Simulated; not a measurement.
Consider LiVSe2 (P-3m1).

```
Li V Se
1.0
     2.49907    0.00000   -2.49907
    -2.49907    2.49907    0.00000
     3.72920    3.72920    3.72920
Li V Se
1 1 2
Direct
  0.00000 0.00000 0.50000
  0.00000 0.00000 0.00000
  0.33333 0.66667 0.23327
  0.66667 0.33333 0.76673
```

The cell and positions are those that the Materials Project relaxed with its own functionals (PBE, PBE+U or r2SCAN), kept fixed. PAW set soft_2, made with PBE.

A constrained-RPA run (non-magnetic LDA; V t2g, bands v1 to c2, 6×6×4 mesh, medium accuracy) builds 3 functions on bands 1.9 eV wide, with 2.0 electrons in the window. The bare on-site interaction is 13.7 eV and the bare J 0.46 eV.

Question: What U and J survive the screening?

On the V t2g shell, U = 1.79 eV (13 % of the bare value), U′ = 1.12 eV, J = 0.33 eV.

The parent state is non-magnetic and the interaction static (zero frequency); U depends on the window and the orbitals, so it belongs to this model alone.

The run (SCF and constrained RPA, LDA, LiVSe2, 4 atoms, k-mesh 12×12×4, cutoff 420 eV, screening k-mesh 6×6×4) took 4.5 min on 4 threads of Arm Neoverse V1, shared host.

[Paths, hosts, dates, memory and timing lines, banners, echoed tables and standing remarks are left out of the program output.]

[Logs are printed without paths, hosts, clocks, repeated set-up lines and the standing remarks that a program may print on its own settings, such as how far it seeks lower states.]

[Runs of the session that timed out or met a known fault of the program may be left out.]

[Hosts, paths, dates, database ids (printed as entryN), source tags and the programs' standing remarks are cut or masked in the printed files.]
